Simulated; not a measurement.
# Charge state −1 of V_O in ScOF (P2_1/c), part 2 of 2

One charge state (−1) of a vacancy in ScOF (P2_1/c), run in a cell of 24 host atoms with 1 O taken out.

Plane-wave PAW DFT, LDA; relaxation and single points of a defect supercell at fixed charge in a uniform background.

So far: The starting structure; Relaxation, LDA.

## Step 3: Levels and charges at this geometry

Level of this step: plane-wave PAW DFT, LDA; single point of a charged defect supercell on the structure relaxed with LDA; PAW set soft_1.

This run also reports how far each state near the gap is spread, and the spin density at the nuclei.

File qm1_M1.point/input.yaml:

```yaml
crystal:
  checkpoint: "../qm1_M1.relax.run"
  host: checkpoint
total_charge: -1
basis:
  ecutwfc: 420
  xc_grid: 2
hamiltonian:
  xc: lda
  pseudopotentials: { kind: paw, paw: { folder: soft_1 }, xc_functional: pbe }
kpoints:
  mp_grid: { grid: [1, 1, 1], shift: [0.25, 0.25, 0.25] }
magnetization:
  spin_polarized: true
  initial_magnetization: 1
  spin_locking: { lock_magnetization: hard }
scf:
  occupations: { method: fixed }
  max_iter: 60
output:
  forces: true
  eigenvalues: true
  charged_corrections:
    epsilon: [[3.35, 0.0, -0.09], [0.0, 4.07, 0.0], [-0.09, 0.0, 3.97]]
    static_epsilon: [[8.55, 0.0, -0.76], [0.0, 13.84, 0.0], [-0.76, 0.0, 12.78]]
    defect_position: [0.393491, 0.594603, 0.860237]
  eigenstates: { localisation: true }
  populations: true
  efg: {}
  band_densities: [{ bands: [v1, v1] }, { bands: [c1, c1] }]
  write_density: true
  write_potential: true
  volumetric_format: npy
checkpoint:
  write: "../qm1_M1.point.run"
  compress: false
  write_wavefunctions: false
  write_every: 100000
```

The run is started by

```console
dft run input.yaml --threads 4 --pin off --max-ram 15073MiB --backend cpu --events-out ev --progress --plain --runs-dir out
```

Numbers of over 12 decimals in the logs are rounded to 6 here.

The log of the run:

```text
[...]
crystal.checkpoint: the structure is that of <dir>, a `relax` run, at its step 7: its result, under lda at a charge of -1 e; 23 atoms read, 0 with a starting moment; no density is read with it (checkpoint.read); crystal.structure_sha256 for this input is
[...]
Crystal: 23 atoms, lattice volume = 261.891 Å³
Basis set: ecut = 420 eV, 5067 PW (Γ), exchange–correlation on 100×90×100 points (8 copies of the dense FFT grid, shifted against one another)
Bands: 117, of which v1, the nominal top of the filled ones, is band 94 counted from 1 (93 counted from 0)
Symmetry: 1 space group operations
[...]
k-points: 1
[...]
Starting moments: Σ|m| = 1 μB on 23 of 23 sites
[...]
SCF iter   1: F=—  HF=-27037.232298 eV  |F-HF|=—  |Δ(HF+E_count)|=         —  Δρ=1.95e-1 (↑1.94e-1 ↓1.95e-1)  dr2=5.39e2  dr2_m=4.41e-2  M=1.000 μB ∫|m|=1.020 μB  β_m=0.30  ethr=3.10e-3  ⟨swp⟩=5.0  Hψ=796  notcnv=0  defer=40
[...]
SCF iter  15: F=-26984.056892 eV  HF=-26984.056892 eV  |F-HF|=2.29e-9  |Δ(HF+E_count)|=   8.53e-9  Δρ=8.33e-7 (↑8.33e-7 ↓7.68e-7)  dr2=6.10e-9  dr2_m=2.37e-11  M=1.000 μB ∫|m|=1.058 μB  ethr=4.03e-11  ⟨swp⟩=7.5  Hψ=1103  notcnv=0
SCF 1 converged in 15 iterations: F = -26984.056892 eV  dr2 = 6.10e-9
[...]
SCF converged after 15 iterations
[...]
Magnetization: 1.0000 μB (94.0000 up, 93.0000 down)
Absolute magnetization: 1.0604 μB (∫|ρ↑−ρ↓|, with the PAW one-centre terms)
[...]
Per-site moments (μB) at R_I (Å): [(0.023838, 0.835256), (0.073706, 0.829671), (0.038590, 0.833675), [... 20 left out ...]
Free energy (F): -26984.056892 eV
[...]
Internal energy: -26984.056892 eV  (E = F + TS)
E sigma→0 (E₀):  -26984.056892 eV
Fermi energy:    11.619138 (↑ 11.619138, ↓ 10.484043) eV
[...]
--- Forces (eV/Å), atoms counted from 1 ---
  atom   1  Sc    -0.00176283    -0.00241550    -0.00165965
  atom   2  Sc     0.00131220     0.00608714    -0.00049067
  atom   3  Sc    -0.00323388    -0.00084474    -0.00651587
  [... 1 atom left out ...]
  atom   5  Sc     0.00009671    -0.00028860    -0.00167802
  [... 1 atom left out ...]
  atom   7  Sc    -0.00096642    -0.00248514    -0.00043112
  [... 1 atom left out ...]
  atom   9  O      0.00159942     0.00111102    -0.00264735
  atom  10  O      0.00023160    -0.00356203     0.00748207
  atom  11  O      0.00029982     0.00765442     0.00552019
  atom  12  O      0.00535126    -0.00161724     0.00292260
  [... 4 atoms left out ...]
  atom  17  F      0.00197725    -0.00124935     0.00301885
  [... 4 atoms left out ...]
  atom  22  F     -0.00038114     0.00067528     0.00043848
  [... 1 atom left out ...]
  max |Σ_I F_I| component: 3.11e-5 eV/Å
--- PAW observables at the nuclei: V_zz in 10²¹ V/m², potentials from the cell's mean, atoms counted from 1 ---
  [... 2 lines on atoms farther from the defect left out ...]
  atom   2  Sc V_zz =    -3.048859   η = 0.3393   by run symmetry: allowed
            electrostatic potential = -2370.000685 V   contact ρ = 48752.039247 e/Å³   contact ρ_s (e/Å³): all electrons -0.051777, valence +0.093454
  atom   3  Sc V_zz =    -3.745297   η = 0.7203   by run symmetry: allowed
[...]
atom   5  Sc V_zz =    -3.574041   η = 0.7170   by run symmetry: allowed
[...]
atom   7  Sc V_zz =    +3.415393   η = 0.9816   by run symmetry: allowed
[...]
atom   9  O  V_zz =    +0.930900   η = 0.7217   by run symmetry: allowed
[...]
atom  10  O  V_zz =    +1.053845   η = 0.8809   by run symmetry: allowed
[...]
atom  11  O  V_zz =    +1.266419   η = 0.2771   by run symmetry: allowed
[...]
atom  12  O  V_zz =    +1.383652   η = 0.5733   by run symmetry: allowed
[...]
atom  17  F  V_zz =    +3.625052   η = 0.9786   by run symmetry: allowed
[...]
atom  22  F  V_zz =    -4.072023   η = 0.9364   by run symmetry: allowed
[...]
F Makov-Payne    = n/a  (the rows are of the electrons' constant alone; dft place-levels tells what screens the charge)
[...]
--- Band table (eV) ---
[...]
--- Löwdin populations: 23 sites ---
  site symbol       q [e]    m [muB]
     0     Sc      9.9040     0.0450
     1     Sc     10.1143     0.1563
     2     Sc     10.0102     0.0802
  [... 1 atom left out ...]
     4     Sc     10.0506     0.1642
  [... 1 atom left out ...]
     6     Sc     10.0711     0.1023
  [... 1 atom left out ...]
     8      O      6.6565     0.0007
     9      O      6.6349     0.0011
    10      O      6.6499    -0.0011
    11      O      6.6484    -0.0047
  [... 4 atoms left out ...]
    16      F      7.4767    -0.0006
  [... 4 atoms left out ...]
    21      F      7.4707    -0.0002
  [... 1 atom left out ...]
  spilling = 0.003695 (of n_electrons = 187.000000)
--- Band densities, each state counted as filled ---
  window                                       electrons  max residual (eV)  cut levels
  bands: [v1, v1]                    1.000000 + 1.000000             2.8e-4           0
  bands: [c1, c1]                    1.000000 + 1.000000             3.4e-4           0
```

Run time: 9 s. Hardware: 4 threads of Intel Xeon Platinum 8175M at 2.50GHz (Skylake/Cascade Lake), shared host; peak memory 0.73 GiB; 31 s of CPU time.

In the SCF lines HF is the Harris–Foulkes energy and dr2 the Hartree energy of the density residual, in eV; the loop may stop once dr2 is under the threshold and the program's other checks hold. Hψ counts applications of the Hamiltonian.

States next to the filling edge at the first k-point, on the run's own zero (eigenstates.tsv). The participation number counts the atoms that a state is spread over, of 23; bands count from 0.

| spin | band | energy (eV) | occupation | participation | largest share on | share |
| --- | --- | --- | --- | --- | --- | --- |
| down | 87 | 6.286 | 1.00 | 8.2 | O15 | 0.22 |
| down | 88 | 6.387 | 1.00 | 9.3 | O12 | 0.18 |
| down | 89 | 6.575 | 1.00 | 6.6 | O13 | 0.29 |
| down | 90 | 6.754 | 1.00 | 8.4 | O15 | 0.21 |
| down | 91 | 6.912 | 1.00 | 7.7 | O14 | 0.22 |
| down | 92 | 10.484 | 1.00 | 7.0 | Sc7 | 0.20 |
| down | 93 | 11.798 | 0.00 | 12.9 | Sc4 | 0.12 |
| down | 94 | 12.005 | 0.00 | 10.8 | Sc1 | 0.16 |
| down | 95 | 12.130 | 0.00 | 10.3 | Sc1 | 0.21 |
| down | 96 | 12.305 | 0.00 | 11.3 | Sc6 | 0.16 |
| down | 97 | 12.423 | 0.00 | 10.8 | Sc6 | 0.16 |
| up | 88 | 6.374 | 1.00 | 9.3 | O12 | 0.18 |
| up | 89 | 6.562 | 1.00 | 6.7 | O13 | 0.29 |
| up | 90 | 6.740 | 1.00 | 8.5 | O15 | 0.21 |
| up | 91 | 6.902 | 1.00 | 7.8 | O14 | 0.22 |
| up | 92 | 10.386 | 1.00 | 7.1 | Sc5 | 0.20 |
| up | 93 | 11.619 | 1.00 | 11.8 | Sc4 | 0.14 |
| up | 94 | 11.919 | 0.00 | 10.7 | Sc1 | 0.16 |
| up | 95 | 12.060 | 0.00 | 10.3 | Sc1 | 0.21 |
| up | 96 | 12.226 | 0.00 | 10.5 | Sc6 | 0.19 |
| up | 97 | 12.347 | 0.00 | 11.7 | Sc3 | 0.14 |
| up | 98 | 12.527 | 0.00 | 10.7 | Sc6 | 0.18 |

Under LDA at one point at (¼, ¼, ¼), the highest filled state is spin up, spread over 12 of 23 atoms, and the lowest empty one, 0.18 eV above it, is spin down, spread over 13 of 23 atoms.

Valence electrons by atom (Löwdin), nearest atoms first, with the excess over far atoms of the same element, which can also hold differences between inequivalent host sites (the log counts sites from 0):

```csv
atom,distance from the centre (Å),electrons,excess
Sc5,2.00,10.051,0.123
Sc2,2.07,10.114,0.187
Sc7,2.07,10.071,0.144
Sc3,2.09,10.010,0.083
F22,2.49,7.471,-0.009
O10,2.51,6.635,-0.016
O11,2.54,6.650,-0.001
O12,2.55,6.648,-0.002
```

The largest moments in the atoms' spheres: Sc4 0.11, Sc8 0.09, Sc5 0.08, Sc2 0.07, Sc7 0.05, Sc6 0.04 μB.

Contact couplings A = (2/3) μ0 ge μB gN μN ρs / (2S h), for each element's most abundant magnetic isotope:

```csv
atom,isotope,distance from the centre (Å),contact spin density (e/Å³),A (MHz)
F21,19F,3.63,0.0394,24.6
Sc4,45Sc,3.86,-0.121,-19.5
Sc5,45Sc,2.00,-0.0802,-12.9
Sc7,45Sc,2.07,-0.0741,-11.9
Sc8,45Sc,4.02,-0.0604,-9.7
F17,19F,2.86,-0.0156,-9.7
F23,19F,2.99,0.0146,9.1
Sc2,45Sc,2.07,-0.0518,-8.3
Sc1,45Sc,4.13,-0.0439,-7.1
F19,19F,3.53,0.00962,6.0
```

Spin density in the ac plane at fractional y = 0.595, through the centre, with atoms of O and F within 0.45 Å of it.

Ten even steps from '_' (-0.43 × 1e-2 e/Å³) to '@' (2.71 × 1e-2 e/Å³), each cell a mean:
```
..::::::======----::::==##++::..______..
..::::::..........::--**@@##==::______..
....::::..____....::==**%%**==::..____..
............__..::--==++**++--::........
................::==++++++--::..........
................::==**++==--::....::::::
..::..............--++++==::........::..
--==::............::------::............
--++--....__............................
::::::..................................
........................................
......................................::
::::..................................::
..::....................................
........::::::::........................
::....::--------::::................::::
--..::==++++++++++==--..............::::
==::--##%%####******==::..............::
::--::##@@%%****++++--..::::............
```
Columns run along a (7.2 Å), rows up along c (7.2 Å). Atoms in or near the plane, at fractional coordinates: O at (0.86, 0.89), F at (0.02, 0.31), F at (0.31, 0.53).

Valence density in the ac plane at fractional y = 0.595, through the centre, with atoms of O and F within 0.45 Å of it. It is the smooth field of the valence electrons, not physical close to the nuclei.

Ten steps, logarithmic in the rise over the least value, from '0' (0.0 e/Å³) to '9' (8.1 e/Å³), each cell a mean:
```
34553222223443357864
32332222222232247886
32111112221111135776
31000111111110013454
21000011111111001233
31111111111111111123
43223321222110001134
54335653233211000124
33347886323332100012
22135897422345310012
53213565311355531134
87411233210134431147
99630001100012321147
89731000000000100025
56531000011100000012
23321000122210000001
23211000123321000001
45531111124432122222
46653211124442245543
```
Columns run along a (7.2 Å), rows up along c (7.2 Å). Atoms in or near the plane, at fractional coordinates: O at (0.86, 0.89), F at (0.02, 0.31), F at (0.31, 0.53).

Electrostatic potential energy in the ac plane at fractional y = 0.595, through the centre, with atoms of O and F within 0.45 Å of it. With pseudopotentials it is smooth inside the atoms' cores, unlike the true potential.

Values in eV, 10 rows by 16 columns, each cell a mean:
```
  5  -4  -7   2  10  13  13  11   4  -2   1   7   4 -20 -20  -1
 11  10   8   9  12  14  14  14  12  10   8  10  11   1 -10  -2
  7   9  11  12  13  12  11  11  12  13  13  13  13  11   8   6
 -8   0   8   9   8   9   7   3   4   9  12  14  13  11   5  -4
 -2   0   6  -5 -22 -13   5   4   2   5   9  12  13  13  10   4
  1   7  10  10  -2  -7   7  10   9   8   2   6  13  13  12   5
-23 -16   9  13  14  14  13  13  13  13  12  12  13  13  12 -10
 -5  -8   8  13  14  14  14  13  13  14  14  14  14  13  12   9
  4   3   7  11  13  13  12  10   9  10  12  13  13  13  11   8
 -5 -14  -9   4  11  13  11   7   1  -1   5  10  11   8   9   7
```
Columns run along a (7.2 Å; values clipped at the 3rd and 97th percentile), rows up along c (7.2 Å). Atoms in or near the plane, at fractional coordinates: O at (0.86, 0.89), F at (0.02, 0.31), F at (0.31, 0.53).

## Step 4: A series in k-mesh

File qm1_M1.s0/input.yaml:

```yaml
crystal:
  checkpoint: "../qm1_M1.relax.run"
  host: checkpoint
total_charge: -1
basis:
  ecutwfc: 420
  xc_grid: 2
hamiltonian:
  xc: lda
  pseudopotentials: { kind: paw, paw: { folder: soft_1 }, xc_functional: pbe }
kpoints:
  mp_grid: { grid: [1, 1, 1] }
magnetization:
  spin_polarized: true
  initial_magnetization: 1
  spin_locking: { lock_magnetization: hard }
scf:
  occupations: { method: fermi_dirac, width: 0.01 }
  max_iter: 60
output:
  forces: true
  eigenvalues: true
  charged_corrections:
    epsilon: [[3.35, 0.0, -0.09], [0.0, 4.07, 0.0], [-0.09, 0.0, 3.97]]
    static_epsilon: [[8.55, 0.0, -0.76], [0.0, 13.84, 0.0], [-0.76, 0.0, 12.78]]
    defect_position: [0.393491, 0.594603, 0.860237]
checkpoint:
  write: "../qm1_M1.s0.run"
  compress: false
  write_wavefunctions: false
  write_every: 100000
```

Single points on the same structure, on Intel Xeon Platinum 8175M at 2.50GHz (Skylake/Cascade Lake), shared host:

| setting | threads | energy less the last (eV) | largest force (eV/Å) | SCF cycles | time | peak memory (GiB) |
| --- | --- | --- | --- | --- | --- | --- |
| 1x1x1 Gamma | 4 | 0.3339 | 0.341 | 14 | 4.5 s | 0.55 |
| 1x1x1 zone corner | 4 | -0.2100 | 0.268 | 14 | 5 s | 0.65 |
| 2x2x2 Gamma | 4 | 0.0012 | 0.223 | 14 | 15 s | 1.2 |
| 2x2x2 shifted | 4 | -0.0071 | 0.205 | 14 | 15 s | 0.97 |
| 3x3x3 Gamma | 4 | 0.0000 | 0.213 | 17 | 55 s | 1.3 |

From the caveats of place-levels on the LDA run of this state at one point at (¼, ¼, ¼), each cut to its opening words:

- charge −1 (1 μB): it parts from the run at its places by a charge that spreads by about 1.9 Å along one vector (1.1 Å or more is wide), by its potential at epsilon [[3.35, 0, [...]
- charge −1 (1 μB): its alignment with the host at atomic sites is doubtful: the mean over the far sites moves by +0.0670 eV from their farther parts to their nearer, more than [...]
- charge −1 (1 μB): the far atoms show a dipole or second moment of the defect's charge, for which the correction takes or leaves out 0.175 eV: further moments aren't read, and [...]

## Step 5: What came out

- charge: −1
- total moment: 1.00 μB, locked in the input
- energy gained in the first finished relaxation of this state as set up: 0.54 eV, from the randomly displaced start
- largest displacement from the ideal sites: 0.10 Å
- atoms nearest to the centre: Sc 2.00, Sc 2.07, Sc 2.07, Sc 2.09, F 2.49, O 2.51, O 2.54, O 2.55, O 2.55 Å
- highest filled state at the first k-point: spin up, spread over 12 of 23 atoms
- lowest empty state at the first k-point: 0.18 eV above it, spin down, spread over 13 of 23 atoms

**Reading.** At charge −1 the cell relaxes by 0.54 eV from its start (a figure that depends in part on that start) in its first finished relaxation; after the last one (LDA) atoms stand up to 0.10 Å from the ideal sites; at the first k-point the highest filled state is spread over 12 of 23 atoms and the lowest empty one lies 0.18 eV above it. place-levels (LDA) holds charge −1 at 1 μB, and puts (0/−1) at 4.60 eV above the valence top, with a gap of 4.54 eV. The energy fell by 0.542 eV from the randomly displaced start; against the sites as typed, F22 ends farthest off, by 0.10 Å, once the mean shift is taken out. Against a neutral run at the same places, place-levels reads the difference in charge as wide (1.87 Å where it is widest against the cell, wide from 1.08 Å); the carrier so read can be that of either run. Under LDA the spin or a carrier reads as spread out; as far as it is, those hyperfine couplings shrink as the cell grows and aren't those of a centre alone. Limits: one k-point off the zone centre stands for the whole zone; the images are only 6.6 Å apart; LDA makes the gap too small and tends to spread out bound carriers.

[Logs are printed without paths, hosts, clocks, repeated set-up lines and the standing remarks that a program may print on its own settings, such as how far it seeks lower states.]

[Hosts, paths, dates, database ids (printed as entryN), source tags and the programs' standing remarks are cut or masked in the printed files.]

[A defect's name tells the site on which it was built; relaxed atoms can leave that site.]

[For some hosts the program warned that the k-mesh of the response run may be too coarse for force constants and the static dielectric constant; such warnings are not shown here.]
